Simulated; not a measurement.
# MnF3: which magnetic order is lowest

Does MnF3 prefer parallel or opposed moments?

Program: an electronic-structure code. Level of theory: LDA with U = 3.2 eV on Mn d; plane-wave spin-polarised DFT, collinear, default PAW files, self-consistent single point. Results are calculated unless marked as measured.

## (1) Starting point

It takes space group Pbam (No. 55, orthorhombic). Conventional cell: a = 5.403 Å, b = 5.595 Å, c = 3.871 Å, α = 90.00°, β = 90.00°, γ = 90.00°. Nearest to Mn lie 6 F at 1.85 to 2.10 Å. F has 2 Mn at 1.94 Å nearest. Nearest to F lie 2 Mn at 1.85 to 2.10 Å. Farther neighbours and most contacts between anions are not listed.

## (2) Start 1: ferro ++

The density is converged from the given moments; the state reached depends on that start.

All moments start parallel, the simplest order.

File input.yaml:

```yaml
crystal:
  lattice:
    - [5.403362, 0.0, 0.0]
    - [0.0, 5.595392, 0.0]
    - [0.0, 0.0, 3.871361]
  atoms:
    - { symbol: Mn, position: [0.5, 0.0, 0.5], spin: 4.5 }
    - { symbol: Mn, position: [0.0, 0.5, 0.5], spin: 4.5 }
    - { symbol: F, position: [0.5, 0.0, 0.0] }
    - { symbol: F, position: [0.280777, 0.310064, 0.5] }
    - { symbol: F, position: [0.219223, 0.810064, 0.5] }
    - { symbol: F, position: [0.0, 0.5, 0.0] }
    - { symbol: F, position: [0.780777, 0.189936, 0.5] }
    - { symbol: F, position: [0.719223, 0.689936, 0.5] }
magnetization:
  spin_polarized: true
kpoints:
  mp_grid: { grid: [6, 6, 8] }
hamiltonian:
  xc: lda
  hubbard:
    sites: [{ species: Mn, l: d, u_eff: 3.2 }]
    projectors: ortho-atomic
scf:
  occupations: { method: fermi_dirac, width: 0.1 }
checkpoint:
  write: ground.run
  compress: false
  write_wavefunctions: false
  write_every: 100000
```

Run with:

```
$ dft run input.yaml --threads 4 --pin off --max-ram 8192MiB --backend cpu --events-out ev --progress --plain --runs-dir out
```

Numbers of over 12 decimals in the logs are rounded to 6 here.

The program printed:

```text
Engine: dft, aarch64-unknown-linux-gnu
Pseudopotentials: kind: paw
Pseudopotential: Mn, paw, valence charge 15, recommended cutoff 420 eV (normal), Mn.paw
Pseudopotential: F, paw, valence charge 7, recommended cutoff 420 eV (normal), F.paw
Functional definition: SPW92
  exchange = slater_x
  correlation = pw_c
Crystal: 8 atoms, lattice volume = 117.046 Å³
Basis set: ecut = 420 eV, 2305 PW (Γ)
Bands: 49, of which v1, the nominal top of the filled ones, is band 36 counted from 1 (35 counted from 0)
Symmetry: 8 space group operations
Space group: Pbam (ITA 55), of the structure as read, at distance tolerance 4.9e-5 Å
Magnetic group: BNS 55.353 (UNI 451), of the structure as read, at distance tolerance 4.9e-5 Å
k-points: 80 of 288
Non-local potential: Mn, projectors of the file, l = 0: 3, l = 1: 2, l = 2: 3, l = 3: 1
Non-local potential: F, projectors of the file, l = 0: 2, l = 1: 2, l = 2: 1
PAW form: soft (Blöchl's): semilocal exchange-correlation on the pseudo side does not see the compensation charge
PAW frozen core: Mn, regenerated for the run's functional, and the local potential with it (the file was generated under x = pbe(κ = 0.804, μ = 0.219515), c = pbe(β = 0.066725))
PAW frozen core: F, regenerated for the run's functional, and the local potential with it (the file was generated under x = pbe(κ = 0.804, μ = 0.219515), c = pbe(β = 0.066725))
PAW one-centre angular grid: Mn, 590 points (default); XC on 64 Gauss nodes
PAW one-centre angular grid: F, 110 points (default); XC on 64 Gauss nodes
Initial density: superposition of atomic densities (chi_scale 0.1, normalization cell, long waves kept (reshape's long-wave potential 0.04 eV rms))
Starting moments: Σ|m| = 9 μB on 2 of 8 sites
Initial wavefunctions: pseudopotential atomic-orbital guess
Functional: x = slater, c = lda
SCF iter   1: F=—  HF=-12469.188232 eV  |F-HF|=—  |Δ(HF+E_count)|=         —  Δρ=4.44e-1 (↑1.62e-1 ↓4.44e-1)  dr2=4.15e2  dr2_m=2.47e1  M=4.711 μB ∫|m|=4.712 μB  β_m=0.30  ethr=3.10e-3  ⟨swp⟩=6.3  Hψ=32694  notcnv=0  defer=77
preconditioner: auto → none  [metal: Δε(μ)=0.000 eV  Ē_g=13.788 eV  σ=0.100 eV  W_gap=0.00  n_scr=30 (ndim 8)  ℏωp=25.7 eV  f_vac=0.232  D(μ)=18.15/eV (n_scr^D=298)  sad-step TF]
SCF iter   2: F=—  HF=-12447.863948 eV  |F-HF|=—  |Δ(HF+E_count)|=    2.13e1  Δρ=1.09e-1 (↑9.30e-2 ↓1.09e-1)  dr2=2.48e1  dr2_m=9.82e-1  M=8.000 μB ∫|m|=8.116 μB  β_m=1.00  ethr=3.10e-3  ⟨swp⟩=4.2  Hψ=25471  notcnv=0  defer=328
SCF iter   3: F=—  HF=-12443.540878 eV  |F-HF|=—  |Δ(HF+E_count)|=    4.32e0  Δρ=5.66e-2 (↑4.73e-2 ↓5.66e-2)  dr2=7.44e0  dr2_m=5.30e-2  M=8.000 μB ∫|m|=8.231 μB  β_m=1.00  ethr=3.10e-3  ⟨swp⟩=3.4  Hψ=18225  notcnv=0  defer=612
SCF iter   4: F=—  HF=-12442.703735 eV  |F-HF|=—  |Δ(HF+E_count)|=   8.37e-1  Δρ=2.20e-2 (↑1.28e-2 ↓2.20e-2)  dr2=6.27e-1  dr2_m=6.82e-2  M=8.000 μB ∫|m|=8.307 μB  β_m=0.30  ethr=3.10e-3  ⟨swp⟩=3.0  Hψ=16506  notcnv=0  defer=638
Mixer restart at iter 4: flushing history
spin-set hold released at iteration 4 (site moments contracting): the magnetisation degrees of freedom join the quasi-Newton model from the next iteration; the mixer history was flushed
SCF iter   5: F=—  HF=-12443.033687 eV  |F-HF|=—  |Δ(HF+E_count)|=   3.30e-1  Δρ=1.25e-2 (↑1.25e-2 ↓1.22e-2)  dr2=7.40e-2  dr2_m=7.46e-2  M=8.000 μB ∫|m|=8.334 μB  β_m=0.43  ethr=8.71e-4  ⟨swp⟩=2.9  Hψ=13065  notcnv=0  defer=660
SCF iter   6: F=—  HF=-12443.417117 eV  |F-HF|=—  |Δ(HF+E_count)|=   3.83e-1  Δρ=1.02e-2 (↑7.07e-3 ↓1.02e-2)  dr2=2.24e-1  dr2_m=1.27e-2  M=8.000 μB ∫|m|=8.305 μB  β_m=0.46  ethr=1.03e-4  ⟨swp⟩=2.0  Hψ=14354  notcnv=0  defer=660
SCF iter   7: F=—  HF=-12443.511344 eV  |F-HF|=—  |Δ(HF+E_count)|=   9.42e-2  Δρ=2.79e-3 (↑2.79e-3 ↓1.07e-3)  dr2=2.82e-3  dr2_m=2.73e-3  M=8.000 μB ∫|m|=8.302 μB  β_m=0.55  ethr=1.03e-4  ⟨swp⟩=2.2  Hψ=14826  notcnv=0  defer=662
SCF iter   8: F=—  HF=-12443.513270 eV  |F-HF|=—  |Δ(HF+E_count)|=   1.93e-3  Δρ=1.74e-3 (↑1.74e-3 ↓6.21e-4)  dr2=1.52e-3  dr2_m=9.96e-4  M=8.000 μB ∫|m|=8.292 μB  β_m=0.66  ethr=3.92e-6  ⟨swp⟩=2.0  Hψ=12884  notcnv=0  defer=663
SCF iter   9: F=—  HF=-12443.514376 eV  |F-HF|=—  |Δ(HF+E_count)|=   1.11e-3  Δρ=8.64e-4 (↑8.64e-4 ↓5.52e-4)  dr2=1.01e-3  dr2_m=1.98e-4  M=8.000 μB ∫|m|=8.281 μB  β_m=0.64  ethr=2.11e-6  ⟨swp⟩=2.0  Hψ=12013  notcnv=0  defer=663
SCF iter  10: F=—  HF=-12443.514365 eV  |F-HF|=—  |Δ(HF+E_count)|=   1.07e-5  Δρ=4.70e-4 (↑4.70e-4 ↓3.24e-4)  dr2=2.60e-4  dr2_m=8.14e-5  M=8.000 μB ∫|m|=8.278 μB  β_m=0.68  ethr=1.40e-6  ⟨swp⟩=2.0  Hψ=11838  notcnv=0  defer=663
SCF iter  11: F=—  HF=-12443.514414 eV  |F-HF|=—  |Δ(HF+E_count)|=   4.94e-5  Δρ=1.04e-4 (↑1.04e-4 ↓3.35e-5)  dr2=9.29e-6  dr2_m=3.82e-6  M=8.000 μB ∫|m|=8.273 μB  β_m=0.73  ethr=3.62e-7  ⟨swp⟩=2.0  Hψ=11566  notcnv=0  defer=663
SCF iter  12: F=—  HF=-12443.514414 eV  |F-HF|=—  |Δ(HF+E_count)|=   4.49e-7  Δρ=3.24e-5 (↑3.24e-5 ↓1.31e-5)  dr2=6.35e-7  dr2_m=4.60e-7  M=8.000 μB ∫|m|=8.273 μB  β_m=0.87  ethr=1.29e-8  ⟨swp⟩=2.3  Hψ=10815  notcnv=0  defer=663
SCF iter  13: F=-12443.514414 eV  HF=-12443.514414 eV  |F-HF|=1.00e-8  |Δ(HF+E_count)|=   6.48e-8  Δρ=3.77e-6 (↑3.77e-6 ↓3.19e-6)  dr2=1.57e-8  dr2_m=5.76e-9  M=8.000 μB ∫|m|=8.272 μB  ethr=1.39e-10  ⟨swp⟩=1.9  Hψ=20796  notcnv=0
SCF 1 converged in 13 iterations: F = -12443.514414 eV  dr2 = 1.57e-8
  greatest PAW one-centre occupation: 1.002 electrons in one spin orbital (limit 2), on the Mn atom at site 0 (counted from 0), in its partial waves of l = 1
SCF converged after 13 iterations
Magnetization: 8.0000 μB (40.0000 up, 32.0000 down)
Absolute magnetization: 8.2930 μB (∫|ρ↑−ρ↓|, with the PAW one-centre terms)
Spin contamination: 0.1020 ħ² per cell (⟨S²⟩ above its minimum at these occupations)
Per-site moments (μB) at R_I (Å): [(3.305362, 0.764093), (3.305362, 0.764093), (0.020330, 0.79846820625), (0.020108, 0.764093), (0.020108, 0.764093), (0.020330, 0.79846820625), (0.020108, 0.764093), (0.020108, 0.764093)]
Free energy (F): -12443.514414 eV
Harris-Foulkes:  -12443.514414 eV  (|F-HF|=1.00e-8)
Internal energy: -12443.493420 eV  (E = F + TS)
E sigma→0 (E₀):  -12443.503917 eV
Entropy (-TS):   -0.020994 eV (-2.624 meV/atom)
Fermi energy:    1.692983 eV
--- Per-component energies (eV) ---
  E_band       = -1180.475238
  E_kinetic    = 1811.732177
  E_local      = -10119.965154  (includes V_loc(G=0)·N_el)
  E_nonlocal   = 951.032905
  E_hartree    = 4030.915898
  E_xc         = -683.047367
  E_vxc        = -882.389297  (∫ρ·V_xc dr)
  E_hubbard    = 2.625120  (on-site DFT+U / exact-exchange correction)
  E_vhub       = -10.701440  (the Hubbard potential's part of the band-sum identity)
  E_paw        = -3607.301239  (= ΣΔE_a)
  E_vpaw       = -992.038210  (= ΣTr[D̂ρ^β])
  E_aug_tail   = 0.012144  (compensation charges beyond the density's cutoff)
  E_ewald      = -4830.945319
  E_core_change = 1.447416  (= ΣΔE_core)
  E_smearing   = -0.020994  (= −TS)
  E_closure    = 0.000000  (closes the sum)
  Σ components = -12443.514414   (vs F -12443.514414, Δ=0.00e0)
Occupation matrices written to <dir>
```

Elapsed: 22 s, on 4 threads of Arm Neoverse V1, shared host; peak memory 1.1 GiB.

Site moment by atom:

```tsv
atom	site moment (μB)
Mn1	3.31
Mn2	3.31
F3	0.02
F4	0.02
F5	0.02
F6	0.02
F7	0.02
F8	0.02
```

The run ends ferromagnetic, with moments up to 3.31 μB.

## (3) Start 2: antiferro q=(1/2,1/2,1/2) +−+−

Wavevectors q are in fractions of the reciprocal vectors of the first cell as typed.

Opposed moments come next.

The shells start from the occupation matrices of the lowest run so far, in the hope that the orders share one orbital state.

This order needs a doubled cell of 16 atoms.

File input.yaml:

```yaml
crystal:
  lattice:
    - [10.806724, 0.0, 0.0]
    - [5.403362, 5.595392, 0.0]
    - [5.403362, 0.0, 3.871361]
  atoms:
    - { symbol: Mn, position: [0.0, 0.0, 0.5], spin: 4.5 }
    - { symbol: Mn, position: [0.5, 0.0, 0.5], spin: -4.5 }
    - { symbol: Mn, position: [0.5, 0.5, 0.5], spin: 4.5 }
    - { symbol: Mn, position: [0.0, 0.5, 0.5], spin: -4.5 }
    - { symbol: F, position: [0.25, 0.0, 0.0] }
    - { symbol: F, position: [0.75, 0.0, 0.0] }
    - { symbol: F, position: [0.7353565, 0.310064, 0.5] }
    - { symbol: F, position: [0.2353565, 0.310064, 0.5] }
    - { symbol: F, position: [0.4545795, 0.810064, 0.5] }
    - { symbol: F, position: [0.9545795, 0.810064, 0.5] }
    - { symbol: F, position: [0.75, 0.5, 0.0] }
    - { symbol: F, position: [0.25, 0.5, 0.0] }
    - { symbol: F, position: [0.0454205, 0.189936, 0.5] }
    - { symbol: F, position: [0.5454205, 0.189936, 0.5] }
    - { symbol: F, position: [0.7646435, 0.689936, 0.5] }
    - { symbol: F, position: [0.2646435, 0.689936, 0.5] }
magnetization:
  spin_polarized: true
kpoints:
  mp_grid: { grid: [7, 5, 7] }
hamiltonian:
  xc: lda
  hubbard:
    occupation_matrices:
      a0_more:
        matrix:
          - [0.6992, 0.0, 0.0, 0.0706, 0.2134]
          - [0.0, 0.9956, -0.0008, 0.0, 0.0]
          - [0.0, -0.0008, 0.9961, 0.0, 0.0]
          - [0.0706, 0.0, 0.0, 0.9639, -0.0873]
          - [0.2134, 0.0, 0.0, -0.0873, 0.752]
      a0_less:
        matrix:
          - [0.1723, 0.0, 0.0, -0.012, -0.0412]
          - [0.0, 0.0852, 0.0187, 0.0, 0.0]
          - [0.0, 0.0187, 0.0722, 0.0, 0.0]
          - [-0.012, 0.0, 0.0, 0.0859, 0.023]
          - [-0.0412, 0.0, 0.0, 0.023, 0.1626]
      a1_more:
        matrix:
          - [0.6992, 0.0, 0.0, 0.0706, -0.2134]
          - [0.0, 0.9956, 0.0008, 0.0, 0.0]
          - [0.0, 0.0008, 0.9961, 0.0, 0.0]
          - [0.0706, 0.0, 0.0, 0.9639, 0.0873]
          - [-0.2134, 0.0, 0.0, 0.0873, 0.752]
      a1_less:
        matrix:
          - [0.1723, 0.0, 0.0, -0.012, 0.0412]
          - [0.0, 0.0852, -0.0187, 0.0, 0.0]
          - [0.0, -0.0187, 0.0722, 0.0, 0.0]
          - [-0.012, 0.0, 0.0, 0.0859, -0.023]
          - [0.0412, 0.0, 0.0, -0.023, 0.1626]
    sites:
      - { site: 0, l: d, u_eff: 3.2, starting_ns: [{ spin: up, occupation_matrix: a0_more }, { spin: down, occupation_matrix: a0_less }] }
      - { site: 1, l: d, u_eff: 3.2, starting_ns: [{ spin: up, occupation_matrix: a0_less }, { spin: down, occupation_matrix: a0_more }] }
      - { site: 2, l: d, u_eff: 3.2, starting_ns: [{ spin: up, occupation_matrix: a1_more }, { spin: down, occupation_matrix: a1_less }] }
      - { site: 3, l: d, u_eff: 3.2, starting_ns: [{ spin: up, occupation_matrix: a1_less }, { spin: down, occupation_matrix: a1_more }] }
    projectors: ortho-atomic
scf:
  occupations: { method: fermi_dirac, width: 0.1 }
  lower_state_search: "off"
checkpoint:
  write: ground.run
  compress: false
  write_wavefunctions: false
  write_every: 100000
output:
  write_density: true
  write_potential: true
  elf: true
  volumetric_format: npy
```

The program printed:

```text
[...]
Crystal: 16 atoms, lattice volume = 234.093 Å³
Basis set: ecut = 420 eV, 4569 PW (Γ)
Bands: 98, of which v1, the nominal top of the filled ones, is band 72 counted from 1 (71 counted from 0)
Symmetry: 4 space group operations
[...]
k-points: 72 of 245
[...]
Starting moments: Σ|m| = 18 μB on 4 of 16 sites
Starting magnetic order: antiferromagnet; a translation exchanges its spin sublattices: spin-degenerate at every k-point
[...]
the translation (0.5, 0, 0) carries every atom to within crystal.symmetry.tolerance of an atom of its element with the starting moment reversed, but both spin channels are solved: the dense FFT box has an odd point count along it
SCF iter   1: F=—  HF=-24940.131835 eV  |F-HF|=—  |Δ(HF+E_count)|=         —  Δρ=3.42e-1 (↑3.42e-1 ↓3.42e-1)  dr2=8.65e2  dr2_m=5.18e1  M=0.000 μB ∫|m|=7.129 μB  β_m=0.30  ethr=3.10e-3  ⟨swp⟩=5.3  Hψ=57941  notcnv=0  defer=860
[...]
SCF iter   2: F=—  HF=-24900.634435 eV  |F-HF|=—  |Δ(HF+E_count)|=    3.95e1  Δρ=1.11e-1 (↑1.11e-1 ↓1.11e-1)  dr2=5.97e1  dr2_m=2.70e0  M=0.000 μB ∫|m|=15.732 μB  β_m=1.00  ethr=3.10e-3  ⟨swp⟩=4.0  Hψ=44228  notcnv=0  defer=1128
[...]
spin=Collinear: Resta preconditioning applied to the charge; magnetization (m = ρ↑ − ρ↓) channel mixes plain (no charge-response kernel on spin).
SCF iter   3: F=—  HF=-24888.404681 eV  |F-HF|=—  |Δ(HF+E_count)|=    1.22e1  Δρ=5.79e-2 (↑5.79e-2 ↓5.79e-2)  dr2=1.82e1  dr2_m=1.07e-1  M=0.000 μB ∫|m|=15.893 μB  β_m=1.00  ethr=3.10e-3  ⟨swp⟩=4.0  Hψ=30798  notcnv=0  defer=1978
[...]
SCF iter  14: F=-24886.760185 eV  HF=-24886.760185 eV  |F-HF|=5.66e-9  |Δ(HF+E_count)|=   3.55e-7  Δρ=2.92e-6 (↑2.92e-6 ↓2.92e-6)  dr2=4.44e-8  dr2_m=3.51e-9  M=-0.000 μB ∫|m|=15.987 μB  ethr=6.94e-11  ⟨swp⟩=11.7  Hψ=66429  notcnv=0
SCF 1 converged in 14 iterations: F = -24886.760185 eV  dr2 = 4.44e-8
[...]
SCF converged after 14 iterations
Magnetization: -0.0000 μB (72.0000 up, 72.0000 down)
Absolute magnetization: 16.0087 μB (∫|ρ↑−ρ↓|, with the PAW one-centre terms)
[...]
Per-site moments (μB) at R_I (Å): [(3.191469, 0.764093), (-3.191469, 0.764093), (3.296351, 0.764093), (-3.296351, 0.764093), (8.779453054807723e-10, 0.79846820625), (8.779456935839988e-10, 0.79846820625), (0.029712, 0.764093), (-0.029712, 0.764093), (0.022333, 0.764093), (-0.022333, 0.764093), (-2.203523910254611e-9, 0.79846820625), (-2.2035234932757972e-9, 0.79846820625), (-0.022333, 0.764093), (0.022333, 0.764093), (-0.029712, 0.764093), (0.029712, 0.764093)]
Free energy (F): -24886.760185 eV
[...]
Internal energy: -24886.758032 eV  (E = F + TS)
E sigma→0 (E₀):  -24886.759109 eV
Entropy (-TS):   -0.002153 eV (-0.135 meV/atom)
Fermi energy:    1.789540 eV
[...]
--- Specified on-site occupations, and those of the state reported ---
  electrons in the specified blocks: 19.9400 specified, 19.9282 found
  site 1 (l=d) ↓: largest change of an orbital's occupation 0.1035; electrons 4.4068 specified, 4.3292 found; spectral distance 0.1048
  site 0 (l=d) ↑: largest change of an orbital's occupation 0.1035; electrons 4.4068 specified, 4.3292 found; spectral distance 0.1048
[...]
--- Band table (eV; the first three rows and the last of 144) ---
  k-point 0 ↑: bands = [... 68 lower, 0.2647, 0.3246, 0.5596, 0.7142, 2.2877, 3.0499, 4.7213, 4.8182, ... 22 higher]
  k-point 1 ↑: bands = [... 68 lower, 0.1934, 0.2964, 0.5915, 0.8631, 2.4932, 3.1689, 4.7111, 4.8188, ... 22 higher]
  k-point 2 ↑: bands = [... 68 lower, 0.0982, 0.2805, 0.5991, 0.9448, 2.6196, 3.2345, 4.7074, 4.8213, ... 22 higher]
  k-point 71 ↓: bands = [... 68 lower, 0.2146, 0.2225, 0.7261, 0.7849, 2.4359, 2.8393, 4.7196, 4.8851, ... 22 higher]
Occupation matrices written to <dir>
```

It took 1.8 min on 4 threads; peak memory 2.8 GiB; 7.2 min of CPU time.

Site moment by atom:

```tsv
atom	site moment (μB)
Mn1	3.19
Mn2	-3.19
Mn3	3.30
Mn4	-3.30
F5	0.00
F6	0.00
F7	0.03
F8	-0.03
F9	0.02
F10	-0.02
F11	0.00
F12	0.00
F13	-0.02
F14	0.02
F15	-0.03
F16	0.03
```

The run ends antiferromagnetic, with moments up to 3.30 μB, 16.8 meV an atom above the first run in free energy.

## (4) Run 3 (antiferro +−)

The density is converged from the given moments; the state reached depends on that start.

To compare like with like, the orbital state of the lowest run so far is carried over.

File input.yaml:

```yaml
crystal:
  lattice:
    - [5.403362, 0.0, 0.0]
    - [0.0, 5.595392, 0.0]
    - [0.0, 0.0, 3.871361]
  atoms:
    - { symbol: Mn, position: [0.5, 0.0, 0.5], spin: 4.5 }
    - { symbol: Mn, position: [0.0, 0.5, 0.5], spin: -4.5 }
    - { symbol: F, position: [0.5, 0.0, 0.0] }
    - { symbol: F, position: [0.280777, 0.310064, 0.5] }
    - { symbol: F, position: [0.219223, 0.810064, 0.5] }
    - { symbol: F, position: [0.0, 0.5, 0.0] }
    - { symbol: F, position: [0.780777, 0.189936, 0.5] }
    - { symbol: F, position: [0.719223, 0.689936, 0.5] }
magnetization:
  spin_polarized: true
kpoints:
  mp_grid: { grid: [6, 6, 8] }
hamiltonian:
  xc: lda
  hubbard:
    occupation_matrices:
      a0_more:
        matrix:
          - [0.6992, 0.0, 0.0, 0.0706, 0.2134]
          - [0.0, 0.9956, -0.0008, 0.0, 0.0]
          - [0.0, -0.0008, 0.9961, 0.0, 0.0]
          - [0.0706, 0.0, 0.0, 0.9639, -0.0873]
          - [0.2134, 0.0, 0.0, -0.0873, 0.752]
      a0_less:
        matrix:
          - [0.1723, 0.0, 0.0, -0.012, -0.0412]
          - [0.0, 0.0852, 0.0187, 0.0, 0.0]
          - [0.0, 0.0187, 0.0722, 0.0, 0.0]
          - [-0.012, 0.0, 0.0, 0.0859, 0.023]
          - [-0.0412, 0.0, 0.0, 0.023, 0.1626]
      a1_more:
        matrix:
          - [0.6992, 0.0, 0.0, 0.0706, -0.2134]
          - [0.0, 0.9956, 0.0008, 0.0, 0.0]
          - [0.0, 0.0008, 0.9961, 0.0, 0.0]
          - [0.0706, 0.0, 0.0, 0.9639, 0.0873]
          - [-0.2134, 0.0, 0.0, 0.0873, 0.752]
      a1_less:
        matrix:
          - [0.1723, 0.0, 0.0, -0.012, 0.0412]
          - [0.0, 0.0852, -0.0187, 0.0, 0.0]
          - [0.0, -0.0187, 0.0722, 0.0, 0.0]
          - [-0.012, 0.0, 0.0, 0.0859, -0.023]
          - [0.0412, 0.0, 0.0, -0.023, 0.1626]
    sites:
      - { site: 0, l: d, u_eff: 3.2, starting_ns: [{ spin: up, occupation_matrix: a0_more }, { spin: down, occupation_matrix: a0_less }] }
      - { site: 1, l: d, u_eff: 3.2, starting_ns: [{ spin: up, occupation_matrix: a1_less }, { spin: down, occupation_matrix: a1_more }] }
    projectors: ortho-atomic
scf:
  occupations: { method: fermi_dirac, width: 0.1 }
  lower_state_search: "off"
checkpoint:
  write: ground.run
  compress: false
  write_wavefunctions: false
  write_every: 100000
```

The program printed:

```text
[...]
Crystal: 8 atoms, lattice volume = 117.046 Å³
Basis set: ecut = 420 eV, 2305 PW (Γ)
Bands: 49, of which v1, the nominal top of the filled ones, is band 36 counted from 1 (35 counted from 0)
Symmetry: 4 space group operations
[...]
k-points: 100 of 288
[...]
Starting moments: Σ|m| = 9 μB on 2 of 8 sites
[...]
Free energy (F): -12443.344357 eV
[...]
Internal energy: -12443.340222 eV  (E = F + TS)
E sigma→0 (E₀):  -12443.342290 eV
Entropy (-TS):   -0.004136 eV (-0.517 meV/atom)
Fermi energy:    1.731178 eV
[...]
--- Specified on-site occupations, and those of the state reported ---
  electrons in the specified blocks: 9.9700 specified, 9.9611 found
[...]
Occupation matrices written to <dir>
[key lines of the parts left out:]
SCF converged after 13 iterations
Magnetization: -0.0000 μB (36.0000 up, 36.0000 down)
```

Elapsed: 26 s, on 4 threads; peak memory 1.2 GiB.

Site moment by atom:

```tsv
atom	site moment (μB)
Mn1	3.24
Mn2	-3.24
F3	0.03
F4	0.02
F5	-0.02
F6	-0.03
F7	-0.02
F8	0.02
```

The run ends antiferromagnetic, with moments up to 3.24 μB, 21.3 meV an atom above the first run in free energy.

[end of part 1 of 2]

[Logs and program files are shortened in this print: banners, set-up blocks, solver, clock and traceback lines can be left out without a mark of their own.]

[Logs are printed without paths, hosts, clocks, repeated set-up lines and the standing remarks that a program may print on its own settings, such as how far it seeks lower states.]

[Hosts, paths, dates, database ids (printed as entryN), source tags and the programs' standing remarks are cut or masked in the printed files.]

[Where a cell is said to come from a database of computed structures, the database is the Materials Project.]
